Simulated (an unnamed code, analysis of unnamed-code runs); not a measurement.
# ScOF (P2_1/c): the host for defect calculations

Aim: the runs on the perfect crystal ScOF (P2_1/c) that a defect calculation needs first.

Main program and level: unnamed code; plane-wave PAW DFT, PBEsol; single point of the host's primitive cell on a dense mesh, in the first sound run; inputs show where later runs differ.

This is a report of a sequence of runs, with most program output left out.

## (1) The structure

It takes space group P2_1/c (No. 14, monoclinic). Conventional cell: a = 5.154 Å, b = 5.124 Å, c = 5.213 Å, α = 90.00°, β = 99.99°, γ = 90.00°. Nearest to Sc lie 4 O at 2.06 to 2.12 Å and 3 F at 2.12 to 2.26 Å. Nearest to O lie 4 Sc at 2.06 to 2.12 Å. Nearest to F lie 3 Sc at 2.12 to 2.26 Å. Farther neighbours and most contacts between anions are not listed.

## (2) Primitive cell on a dense mesh

A dense mesh gives the host's converged energy, against which the supercell's sampling is tested.

The input, dense/input.yaml:

```yaml
crystal:
  lattice:
    - [5.1537628936, 0.0, -0.005580872]
    - [0.0, 5.1244897808, 0.0]
    - [-0.899249505, 0.0, 5.1352937698]
  atoms:
    - { symbol: Sc, position: [0.69172872, 0.472020584, 0.288034661] }
    - { symbol: Sc, position: [0.30827128, 0.972020584, 0.211965339] }
    - { symbol: Sc, position: [0.30827128, 0.527979416, 0.711965339] }
    - { symbol: Sc, position: [0.69172872, 0.027979416, 0.788034661] }
    - { symbol: O, position: [0.5437008799, 0.7462066387, 0.0119435432] }
    - { symbol: O, position: [0.4562991201, 0.2462066387, 0.4880564568] }
    - { symbol: O, position: [0.4562991201, 0.2537933613, 0.9880564568] }
    - { symbol: O, position: [0.5437008799, 0.7537933613, 0.5119435432] }
    - { symbol: F, position: [0.9427333576, 0.3272621715, 0.659059923] }
    - { symbol: F, position: [0.0572666424, 0.8272621715, 0.840940077] }
    - { symbol: F, position: [0.0572666424, 0.6727378285, 0.340940077] }
    - { symbol: F, position: [0.9427333576, 0.1727378285, 0.159059923] }
basis:
  ecutwfc: 700
  xc_grid: 2
hamiltonian:
  xc: pbesol
kpoints:
  mp_grid: { grid: [6, 6, 6] }
scf:
  occupations: { method: fermi_dirac, width: 0.01 }
  max_iter: 80
```

On the command line:

```sh
$ dft run input.yaml --threads 4 --pin off --max-ram 7536MiB --backend cpu --events-out ev --progress --plain --runs-dir out
```

Run time: 9.2 s. Hardware: 4 threads of Intel Xeon 6975P-C (Granite Rapids), shared host; peak memory 1.4 GiB.

## (3) Self-consistent run

This step: plane-wave PAW DFT, PBEsol; single point of the defect-free supercell, a test of its k-points (unnamed code).

System of this step: ScOF (P2_1/c). The cell holds 48 atoms: 16 Sc, 16 O and 16 F. Its edges and angles: a = 9.451 Å, b = 8.407 Å, c = 9.451 Å, α = 109.8°, β = 114.3°, γ = 108.8°.

The input, pristine.sampling/input.yaml:

```yaml
crystal:
  lattice:
    - [-6.0530123986, 5.1244897808, 5.1408746418]
    - [4.2545133886, -5.1244897808, 5.1297128978]
    - [6.0530123986, 5.1244897808, -5.1408746418]
  atoms:
    - { symbol: Sc, position: [0.3800276225, 0.4898816905, 0.581874652] }
    - { symbol: Sc, position: [0.3800276225, 0.9898816905, 0.081874652] }
    - { symbol: Sc, position: [0.8800276225, 0.4898816905, 0.081874652] }
    - { symbol: Sc, position: [0.8800276225, 0.9898816905, 0.581874652] }
    - { symbol: Sc, position: [0.0919929615, 0.2601183095, 0.140145932] }
    - { symbol: Sc, position: [0.0919929615, 0.7601183095, 0.640145932] }
    - { symbol: Sc, position: [0.5919929615, 0.2601183095, 0.640145932] }
    - { symbol: Sc, position: [0.5919929615, 0.7601183095, 0.140145932] }
[... 36 atom lines left out ...]
    - { symbol: F, position: [0.1658988757, 0.0508966403, 0.057735593] }
    - { symbol: F, position: [0.1658988757, 0.5508966403, 0.557735593] }
    - { symbol: F, position: [0.6658988757, 0.0508966403, 0.557735593] }
    - { symbol: F, position: [0.6658988757, 0.5508966403, 0.057735593] }
basis:
  ecutwfc: 700
  xc_grid: 2
hamiltonian:
  xc: pbesol
kpoints:
  mp_grid: { grid: [1, 1, 1] }
scf:
  occupations: { method: fermi_dirac, width: 0.01 }
  max_iter: 80
```

Elapsed: 2.9 s, on 4 threads; peak memory 1.4 GiB; 10 s of CPU time.

This step gave:

| Item | Value |
| --- | --- |
| energy over dense mesh | 0.003084 eV/atom |

## (4) Defect free supercell relaxed from its symmetric sites

This cell, the one that will hold the defects, is built from the relaxed host. Its coarser k-points can move the atoms a little, so it is relaxed from the symmetric sites, as the reference for the test of stability.

This step: plane-wave PAW DFT, PBEsol; relaxation of the defect-free supercell from its symmetric sites (unnamed code).

pristine.symmetric/input.yaml, as its differences from pristine.sampling/input.yaml of step 3:

```diff
@@ -64 +64,12 @@
   max_iter: 80
+output:
+  forces: true
+relax:
+  f_tol: 0.01
+  max_steps: 60
+  escape_saddle: false
+checkpoint:
+  write: "../pristine.symmetric.run"
+  compress: false
+  write_wavefunctions: false
+  write_every: 100000
```

Elapsed: 8.9 s, on 4 threads; peak memory 1.4 GiB; 32 s of CPU time.

Step by step:

```
step  energy less that of the first step (eV)  largest force component (eV/Å)
   1                                   0.0000                          0.0263
   2                                  -0.0017                          0.0145
   3                                  -0.0035                          0.0106
   4                                  -0.0044                          0.0068
```

Forces are held to the 16 operations that the run works with; a distortion that breaks them can't arise in this run.

The atoms that moved most (Å):

```csv
atom,dx,dy,dz,length
F34,0.009,-0.017,-0.018,0.027
F38,-0.009,-0.017,0.018,0.027
F43,-0.009,0.017,0.018,0.027
F47,0.009,0.017,-0.018,0.027
F33,0.009,-0.017,-0.018,0.027
F42,-0.009,0.017,0.018,0.027
F36,0.009,-0.017,-0.018,0.027
F45,0.009,0.017,-0.018,0.027
```

## (5) Defect free supercell relaxed from displaced atoms

This step: plane-wave PAW DFT, PBEsol; relaxation of the defect-free supercell from random displacements, a test of the host's stability (unnamed code).

pristine.rattled/input.yaml, as its differences from pristine.symmetric/input.yaml of step 4:

```diff
@@ -68,6 +68,6 @@
   f_tol: 0.01
-  max_steps: 60
-  escape_saddle: false
+  max_steps: 120
+  random_displacement: { amplitude: 0.08, seed: 57 }
 checkpoint:
-  write: "../pristine.symmetric.run"
+  write: "../pristine.rattled.run"
   compress: false
```

Elapsed: 11 s, on 4 threads; peak memory 1.4 GiB; 41 s of CPU time.

Step by step:

```csv
step,energy less that of the first step (eV),largest force component (eV/Å)
1,0.0000,2.3672
2,-1.5464,0.7179
3,-1.9276,0.0384
4,-1.9298,0.0037
```

The atoms that moved most (Å, from the sites as typed, ahead of the random displacement, the mean shift of all atoms taken out):

```
atom      dx      dy      dz  length
 F33   0.009  -0.017  -0.018   0.027
 F44  -0.009   0.017   0.018   0.027
 F42  -0.009   0.017   0.018   0.027
 F48   0.009   0.017  -0.018   0.027
 F37  -0.009  -0.017   0.018   0.027
 F39  -0.009  -0.017   0.018   0.027
 F40  -0.009  -0.017   0.018   0.026
 F47   0.009   0.017  -0.018   0.026
```

The relaxation ends 40 meV an atom lower than the displaced start, with a largest force component of 0.0037 eV/Å.

## (6) Outcome

- supercell relaxed in its symmetry less the displaced and relaxed one: 0.000 eV
- energy an atom at the zone centre alone less that on the dense mesh: 0.003 eV

Step 4: From the first step to the last the energy fell by 0.004 eV, and the largest move was 0.027 Å (F34 and 15 other atoms alike). Step 5: The energy fell by 1.930 eV from the randomly displaced start; against the sites as typed, F33 ends farthest off, by 0.03 Å, once the mean shift is taken out. The displaced cell ends within 0.01 eV of the symmetric one relaxed in its symmetry, so no lower structure shows in this supercell. All at zero temperature.

[Logs are printed without paths, hosts, clocks, repeated set-up lines and the standing remarks that a program may print on its own settings, such as how far it seeks lower states.]

[Hosts, paths, dates, database ids (printed as entryN), source tags and the programs' standing remarks are cut or masked in the printed files.]

[Runs of the host that timed out are not shown.]

[For some hosts the program warned that the k-mesh of the response run may be too coarse for force constants and the static dielectric constant; such warnings are not always shown.]
